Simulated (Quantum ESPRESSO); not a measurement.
# Angle-resolved view of monolayer T-TaS2, part 3 of 13

Aim: the bands that angle-resolved photoemission would see on monolayer T-TaS2, and the vacuum level. The plain 1×1 cell leaves out the charge-density wave that the real sheet forms.

Quantum ESPRESSO 7.5; DFT, PBE, plane waves, ultrasoft GBRV pseudopotentials, scalar-relativistic (the session's first sound run).

So far. Step 2 (The crystal that the slab is cut from: self-consistent …): The run ends at a pressure of 8.54 GPa, with forces up to 1.2 eV/Å.

### 4. Projected DOS and spectra

projwfc.x splits the states by atom and shell, which the spectra need, since each shell has its own cross section.

The input, projwfc.in:

```
&projwfc
  prefix = 'pes'
  outdir = './tmp'
  filpdos = 'pes'
  ngauss = 0
  degauss = 0.00735
  DeltaE = 0.05
  Emin = -19.28
  Emax = 22.72
/
```

Command:

```sh
> OMP_NUM_THREADS=1 mpirun -n 4 projwfc.x -nk 4 -in projwfc.in > projwfc.out
```

The log of the run:

```text
[banner, memory and clock lines left out]
Program PROJWFC v.7.5 starts

          URL

     ./tmp/pes.save/

     IMPORTANT: XC functional enforced from input :
     Exchange-correlation= PBE
                           (   1   4   3   4   0   0   0)
     Any further DFT definition will be discarded
     Please, verify this is what you really want

     G-vector sticks info

     negative rho (up, down):  9.587E-02 0.000E+00

     Gaussian broadening (read from input): ngauss,degauss=   0    0.007350

     Calling projwave ....

  Problem Sizes
  natomwfc =           21
  nbnd     =           25
  nkstot   =          100
  npwx     =         1660
  nkb      =           61

     Atomic states used for projection
     (read from pseudopotential files):

     state #   1: atom   1 (Ta ), wfc  1 (l=0 m= 1)
     state #   2: atom   1 (Ta ), wfc  2 (l=1 m= 1)
     state #   3: atom   1 (Ta ), wfc  2 (l=1 m= 2)
     state #   4: atom   1 (Ta ), wfc  2 (l=1 m= 3)
     state #   5: atom   1 (Ta ), wfc  3 (l=2 m= 1)
     state #   6: atom   1 (Ta ), wfc  3 (l=2 m= 2)
     state #   7: atom   1 (Ta ), wfc  3 (l=2 m= 3)
     state #   8: atom   1 (Ta ), wfc  3 (l=2 m= 4)
     state #   9: atom   1 (Ta ), wfc  3 (l=2 m= 5)
     state #  10: atom   1 (Ta ), wfc  4 (l=0 m= 1)
     state #  11: atom   1 (Ta ), wfc  5 (l=1 m= 1)
     state #  12: atom   1 (Ta ), wfc  5 (l=1 m= 2)
     state #  13: atom   1 (Ta ), wfc  5 (l=1 m= 3)
     state #  14: atom   2 (S  ), wfc  1 (l=0 m= 1)
     state #  15: atom   2 (S  ), wfc  2 (l=1 m= 1)
     state #  16: atom   2 (S  ), wfc  2 (l=1 m= 2)
     state #  17: atom   2 (S  ), wfc  2 (l=1 m= 3)
     state #  18: atom   3 (S  ), wfc  1 (l=0 m= 1)
     state #  19: atom   3 (S  ), wfc  2 (l=1 m= 1)
     state #  20: atom   3 (S  ), wfc  2 (l=1 m= 2)
     state #  21: atom   3 (S  ), wfc  2 (l=1 m= 3)

 k =   0.0000000000  0.0000000000  0.0000000000
==== e(   1) =   -58.08966 eV ====
     psi = 0.974*[#   1]+0.007*[#  10]+0.007*[#  15]+0.007*[#  19]+0.003*[#   5]
          +0.002*[#  14]+0.002*[#  18]
    |psi|^2 = 1.000
==== e(   2) =   -24.55914 eV ====
     psi = 0.977*[#   2]+0.008*[#  11]+0.005*[#  14]+0.005*[#  18]+0.003*[#  15]
          +0.003*[#  19]
    |psi|^2 = 1.000
==== e(   3) =   -24.53397 eV ====
     psi = 0.489*[#   3]+0.489*[#   4]+0.009*[#  12]+0.009*[#  13]
    |psi|^2 = 1.000
==== e(   4) =   -24.53397 eV ====
     psi = 0.489*[#   3]+0.489*[#   4]+0.009*[#  12]+0.009*[#  13]
    |psi|^2 = 1.000
==== e(   5) =    -4.47187 eV ====
     psi = 0.426*[#  10]+0.276*[#  14]+0.276*[#  18]+0.012*[#   1]+0.004*[#  15]
          +0.004*[#  19]
    |psi|^2 = 0.999
==== e(   6) =    -2.39015 eV ====
     psi = 0.328*[#  14]+0.328*[#  18]+0.322*[#  11]+0.018*[#   2]+0.002*[#  15]
          +0.002*[#  19]
    |psi|^2 = 0.999
==== e(   7) =     3.70756 eV ====
     psi = 0.302*[#  15]+0.302*[#  19]+0.285*[#   5]+0.034*[#  14]+0.034*[#  18]
          +0.023*[#  10]+0.013*[#   1]
    |psi|^2 = 0.994
==== e(   8) =     6.42347 eV ====
     psi = 0.209*[#   8]+0.209*[#   9]+0.112*[#  16]+0.112*[#  17]+0.112*[#  20]
          +0.112*[#  21]+0.061*[#   6]+0.061*[#   7]
    |psi|^2 = 0.991
==== e(   9) =     6.42347 eV ====
     psi = 0.209*[#   8]+0.209*[#   9]+0.112*[#  16]+0.112*[#  17]+0.112*[#  20]
          +0.112*[#  21]+0.061*[#   6]+0.061*[#   7]
    |psi|^2 = 0.991
==== e(  10) =     9.33780 eV ====
     psi = 0.487*[#  15]+0.487*[#  19]+0.006*[#  11]+0.004*[#   2]
    |psi|^2 = 0.985
==== e(  11) =     9.88327 eV ====
     psi = 0.243*[#  16]+0.243*[#  17]+0.243*[#  20]+0.243*[#  21]+0.007*[#  12]
          +0.007*[#  13]+0.001*[#   3]+0.001*[#   4]
    |psi|^2 = 0.990
==== e(  12) =     9.88327 eV ====
     psi = 0.243*[#  16]+0.243*[#  17]+0.243*[#  20]+0.243*[#  21]+0.007*[#  12]
          +0.007*[#  13]+0.001*[#   3]+0.001*[#   4]
    |psi|^2 = 0.990
==== e(  13) =    10.73156 eV ====
     psi = 0.314*[#   6]+0.314*[#   7]+0.163*[#   8]+0.163*[#   9]+0.005*[#  16]
          +0.005*[#  17]+0.005*[#  20]+0.005*[#  21]
    |psi|^2 = 0.974
==== e(  14) =    10.73156 eV ====
     psi = 0.314*[#   6]+0.314*[#   7]+0.163*[#   8]+0.163*[#   9]+0.005*[#  16]
          +0.005*[#  17]+0.005*[#  20]+0.005*[#  21]
    |psi|^2 = 0.974
==== e(  15) =    10.98740 eV ====
     psi = 0.643*[#   5]+0.146*[#  15]+0.146*[#  19]+0.003*[#  14]+0.003*[#  18]

    |psi|^2 = 0.941
==== e(  16) =    14.78759 eV ====
     psi = 0.130*[#  16]+0.130*[#  17]+0.130*[#  20]+0.130*[#  21]+0.112*[#   8]
          +0.112*[#   9]+0.101*[#   6]+0.101*[#   7]
    |psi|^2 = 0.945
[...]
psi = 0.130*[#  16]+0.130*[#  17]+0.130*[#  20]+0.130*[#  21]+0.112*[#   8]
          +0.112*[#   9]+0.101*[#   6]+0.101*[#   7]
[...]
psi = 0.495*[#  11]+0.125*[#  14]+0.125*[#  18]+0.004*[#  15]+0.004*[#  19]

[...]
psi = 0.534*[#  10]+0.180*[#  14]+0.180*[#  18]+0.035*[#  15]+0.035*[#  19]
          +0.014*[#   5]
[...]
+0.001*[#  17]+0.001*[#  20]+0.001*[#  21]
[...]
+0.001*[#  17]+0.001*[#  20]+0.001*[#  21]
[...]
psi = 0.048*[#   5]+0.003*[#  15]+0.003*[#  19]+0.002*[#  10]
[...]
psi = 0.040*[#  11]+0.010*[#  14]+0.010*[#  18]
[...]
+0.004*[#  21]+0.001*[#   3]+0.001*[#   4]
[...]
k =   0.0000000000  0.0000000000  0.0952787258
[...]
+0.002*[#  14]+0.002*[#  18]
[...]
+0.003*[#  19]
[...]
psi = 0.489*[#   3]+0.489*[#   4]+0.009*[#  12]+0.009*[#  13]
[...]
psi = 0.489*[#   3]+0.489*[#   4]+0.009*[#  12]+0.009*[#  13]
[...]
+0.008*[#  15]+0.008*[#  19]
[...]
+0.002*[#  15]+0.002*[#  19]
[...]
+0.024*[#  10]+0.013*[#   1]+0.008*[#  11]
[...]
+0.112*[#  21]+0.062*[#   6]+0.062*[#   7]
[...]
+0.112*[#  21]+0.062*[#   6]+0.062*[#   7]
[...]
+0.006*[#  18]+0.004*[#   2]+0.001*[#  10]
[...]
+0.007*[#  13]+0.001*[#   3]+0.001*[#   4]
[...]
+0.010*[#  10]+0.005*[#  11]
[...]
+0.021*[#  19]+0.003*[#   5]
[...]
+0.040*[#  19]+0.003*[#   5]
[...]
+0.009*[#  19]+0.008*[#  10]
[...]
+0.003*[#  15]+0.003*[#  19]
[...]
k =   0.0000000000  0.0000000000  0.1905574516
[...]
+0.115*[#  21]+0.068*[#   6]+0.068*[#   7]+0.002*[#  12]+0.002*[#  13]

[...]
+0.064*[#   7]+0.025*[#   5]+0.021*[#   8]+0.021*[#   9]+0.018*[#  10]
          +0.013*[#  14]+0.013*[#  18]+0.004*[#  12]+0.004*[#  13]+0.003*[#  15]
          +0.003*[#  19]
[...]
+0.016*[#  21]+0.005*[#   2]+0.002*[#  14]+0.002*[#  18]
[...]
+0.081*[#   7]+0.033*[#   8]+0.033*[#   9]+0.007*[#  12]+0.007*[#  13]

[...]
+0.050*[#  15]+0.050*[#  19]+0.015*[#  16]+0.015*[#  17]+0.015*[#  20]
          +0.015*[#  21]+0.007*[#  10]+0.005*[#  14]+0.005*[#  18]+0.003*[#  12]
          +0.003*[#  13]
[...]
+0.061*[#  17]+0.061*[#  20]+0.061*[#  21]+0.001*[#  12]+0.001*[#  13]

[...]
+0.045*[#   8]+0.045*[#   9]+0.039*[#  16]+0.039*[#  17]+0.039*[#  20]
[...]
+0.091*[#  17]+0.091*[#  20]+0.091*[#  21]+0.053*[#  11]+0.034*[#  14]
[...]
+0.020*[#  17]+0.020*[#  20]+0.020*[#  21]+0.013*[#   6]+0.013*[#   7]
          +0.010*[#  12]+0.010*[#  13]+0.007*[#  15]+0.007*[#  19]+0.004*[#   8]
[...]
+0.029*[#  15]+0.029*[#  19]+0.026*[#  11]+0.017*[#   5]+0.014*[#  16]
[...]
k =   0.0000000000  0.0962250449  0.0952787258
[...]
+0.002*[#   5]+0.002*[#  10]+0.001*[#  14]+0.001*[#  18]
[...]
+0.003*[#  10]+0.002*[#  11]+0.001*[#  14]+0.001*[#  18]
[...]
+0.015*[#  11]+0.014*[#   1]+0.007*[#  15]+0.007*[#  19]
[...]
+0.017*[#  11]+0.008*[#   5]+0.002*[#  14]+0.002*[#  18]
[...]
+0.002*[#   9]+0.002*[#   6]+0.002*[#   7]+0.001*[#  11]
[...]
k =   0.0000000000  0.0962250449  0.1905574516
[...]
+0.002*[#   5]+0.002*[#  10]+0.001*[#  14]+0.001*[#  18]
[...]
+0.023*[#   5]+0.022*[#  11]+0.006*[#  14]+0.006*[#  18]
[...]
+0.009*[#  14]+0.009*[#  18]+0.005*[#   2]+0.002*[#  10]
[...]
k =   0.0000000000  0.0962250449 -0.2858361775
[...]
+0.002*[#  10]+0.001*[#  11]+0.001*[#  14]+0.001*[#  18]
[...]
+0.017*[#  15]+0.017*[#  19]+0.015*[#   1]+0.002*[#   5]
[...]
+0.007*[#  18]+0.006*[#   6]+0.006*[#   7]+0.005*[#   2]
[...]
+0.011*[#  14]+0.011*[#  18]+0.002*[#  12]+0.002*[#  13]
[...]
+0.008*[#  14]+0.008*[#  18]+0.008*[#  15]+0.008*[#  19]
[...]
+0.008*[#   6]+0.008*[#   7]+0.007*[#   8]+0.007*[#   9]
[...]
psi = 0.003*[#   6]+0.003*[#   7]+0.003*[#   8]+0.003*[#   9]
[...]
k =   0.0000000000  0.1924500897  0.0000000000
[...]
psi = 0.022*[#   5]+0.002*[#   8]+0.002*[#   9]
[...]
k =   0.0000000000  0.1924500897  0.0952787258
[...]
k =   0.0000000000  0.1924500897  0.1905574516
[...]
k =   0.0000000000  0.1924500897 -0.2858361775
[...]
psi = 0.003*[#   8]+0.003*[#   9]
[...]
k =   0.0000000000  0.2886751346  0.0000000000
[...]
k =   0.0000000000  0.2886751346  0.0952787258
[...]
k =   0.0000000000  0.2886751346  0.1905574516
[...]
k =   0.0000000000  0.2886751346 -0.2858361775
[...]
k =   0.0000000000  0.3849001794  0.0000000000
[...]
+0.003*[#  15]+0.003*[#  19]+0.002*[#   3]+0.002*[#   4]+0.002*[#  10
[... cut ...]
[#  14]+0.002*[#  18]+0.001*[#  10]

[...]
+0.001*[#  13]
[...]
+0.003*[#  13]
[...]
+0.002*[#   7]
[...]
+0.002*[#  21]
[...]
k =  -0.0833333333  0.3367876570 -0.0952787258
[...]
+0.005*[#  13]+0.005*[#  11]
[...]
+0.004*[#  13]
[...]
+0.007*[#  18]
[...]
+0.005*[#  10]+0.003*[#  11]
[...]
+0.008*[#  11]+0.003*[#   1]
[...]
+0.003*[#   8]+0.003*[#   9]+0.002*[#  11]
[...]
+0.001*[#   1]
[...]
+0.005*[#  19]+0.002*[#   8]+0.002*[#   9]+0.001*[#   2]
[...]
+0.004*[#  14]+0.004*[#  18]
[...]
+0.002*[#  18]+0.002*[#   5]+0.002*[#  10]
[...]
k =  -0.0833333333  0.3367876570 -0.1905574516
[...]
+0.002*[#  17]+0.002*[#  20]+0.002*[#  21]+0.001*[#   2]
[...]
+0.003*[#  14]+0.003*[#  18]
[...]
+0.003*[#  17]+0.003*[#  20]+0.003*[#  21]+0.002*[#  11]
[...]
+0.001*[#  15]+0.001*[#  19]
[...]
+0.006*[#  18]+0.005*[#  11]+0.001*[#   3]+0.001*[#   4]
[...]
+0.009*[#  10]+0.004*[#  11]+0.001*[#   3]+0.001*[#   4]
[...]
+0.004*[#   9]+0.003*[#  12]+0.003*[#  13]
[...]
+0.008*[#  13]+0.005*[#  11]
[...]
+0.003*[#  13]
[...]
+0.006*[#  13]+0.004*[#  11]
[...]
+0.007*[#  18]+0.006*[#   5]+0.003*[#   1]
[...]
psi = 0.182*[#   6]+0.182*[#   7]+0.065*[#  15]+0.065*[#  19]+0.056*[#  14]
[...]
+0.038*[#  20]+0.038*[#  21]+0.030*[#   5]+0.007*[#  11]
    |psi|^2 = 0.885
==== e(  18) =    17.82144 eV ====
     psi = 0.133*[#  12]+0.133*[#  13]+0.116*[#  11]+0.048*[#  14]+0.048*[#  18]
[...]
+0.009*[#  19]+0.009*[#   6]+0.009*[#   7]
    |psi|^2 = 0.676
==== e(  19) =    18.12058 eV ====
     psi = 0.423*[#  10]+0.047*[#  15]+0.047*[#  19]+0.033*[#  16]+0.033*[#  17]
[...]
+0.002*[#  12]+0.002*[#  13]+0.001*[#   5]
    |psi|^2 = 0.781
==== e(  20) =    19.43700 eV ====
     psi = 0.062*[#  12]+0.062*[#  13]+0.018*[#  11]+0.018*[#  14]+0.018*[#  18]
[...]
+0.002*[#  21]+0.002*[#   6]+0.002*[#   7]
    |psi|^2 = 0.282
==== e(  21) =    20.42149 eV ====
     psi = 0.016*[#  12]+0.016*[#  13]+0.007*[#   8]+0.007*[#   9]+0.004*[#  14]
          +0.004*[#  18]+0.003*[#   5]+0.003*[#  16]+0.003*[#  17]+0.003*[#  20]
          +0.003*[#  21]+0.003*[#  10]+0.002*[#  15]+0.002*[#  19]+0.001*[#  11]

    |psi|^2 = 0.077
==== e(  22) =    20.74444 eV ====
     psi = 0.149*[#  11]+0.096*[#  12]+0.096*[#  13]+0.020*[#  16]+0.020*[#  17]
          +0.020*[#  20]+0.020*[#  21]+0.015*[#   6]+0.015*[#   7]+0.010*[#  15]
          +0.010*[#  19]+0.006*[#  14]+0.006*[#  18]+0.005*[#  10]+0.004*[#   1]
          +0.003*[#   8]+0.003*[#   9]+0.001*[#   3]+0.001*[#   4]
    |psi|^2 = 0.502
==== e(  23) =    21.56752 eV ====
     psi = 0.120*[#  12]+0.120*[#  13]+0.040*[#  10]+0.012*[#  11]+0.009*[#   6]
          +0.009*[#   7]+0.007*[#  14]+0.007*[#  18]+0.006*[#  16]+0.006*[#  17]
          +0.006*[#  20]+0.006*[#  21]+0.004*[#   8]+0.004*[#   9]+0.003*[#   3]
          +0.003*[#   4]+0.002*[#   1]+0.002*[#  15]+0.002*[#  19]
    |psi|^2 = 0.365
==== e(  24) =    22.64626 eV ====
     psi = 0.124*[#  11]+0.058*[#  10]+0.053*[#  12]+0.053*[#  13]+0.028*[#  14]
          +0.028*[#  18]+0.011*[#  16]+0.011*[#  17]+0.011*[#  20]+0.011*[#  21]
          +0.006*[#  15]+0.006*[#  19]+0.003*[#   6]+0.003*[#   7]+0.001*[#   3]
          +0.001*[#   4]+0.001*[#   8]+0.001*[#   9]
    |psi|^2 = 0.413
==== e(  25) =    23.12275 eV ====
     psi = 0.0
```

Wall time 2.6 s (4 MPI ranks of Intel Xeon Platinum 8259CL at 2.50GHz (Skylake/Cascade Lake), shared host).

Numbers from this step:

| Quantity | Value |
| --- | --- |
| zero of energy | Fermi level |
| share of occupied states in no projected shell | 0.007 of the occupied states in the window |
| DOS at the Fermi level | 1.642 states/eV/cell |

Recipe: projected DOS times atomic cross section and asymmetry factor (linear light, 0° from the polarisation), occupied states only, Fermi edge at 300 K, a Lorentzian width of 0.05 eV growing by 0.08 eV per eV of binding energy, and a resolution of 0.45 eV. The files freeze Ta 4f, so the spectra stop above those lines. Curves are cut 10 eV under the photon energy, above any shell that the free atom's threshold puts out of reach, or at the lower edge of the window: 11.2 eV at 21.2 eV, 16.9 eV at 150 eV, 16.9 eV at 1486.7 eV and 16.9 eV at 5950 eV. Matrix elements of the solid and inelastic losses aren't modelled, nor non-dipole terms, which matter above 3 keV.

Share of each shell in the spectrum's area (%), by photon energy:

| shell | 21.2 eV | 150 eV | 1486.7 eV | 5950 eV |
| --- | --- | --- | --- | --- |
| Ta 6s | 0.0 | 0.4 | 1.4 | 4.2 |
| Ta 6p | 0.7 | 0.1 | 1.1 | 3.0 |
| Ta 5d | 49.1 | 3.8 | 44.3 | 46.8 |
| S 3s | 0.0 | 26.9 | 35.3 | 41.7 |
| S 3p | 50.2 | 68.8 | 18.0 | 4.3 |

At the Fermi level the DOS is 1.64 states/eV a cell, and on the broadened curves Ta 5d holds 71 % of the total there.

(Continued in part 4 of 13.)

[Logs are printed without paths, hosts, clocks, repeated set-up lines and the standing remarks that a program may print on its own settings, such as how far it seeks lower states.]

[Hosts, paths, dates, database ids (printed as entryN), source tags and the programs' standing remarks are cut or masked in the printed files.]

[Maps of the electrostatic potential energy from the unnamed code leave out the sawtooth potential of an applied field or a dipole correction, so their vacuum need not be flat; work functions include it.]
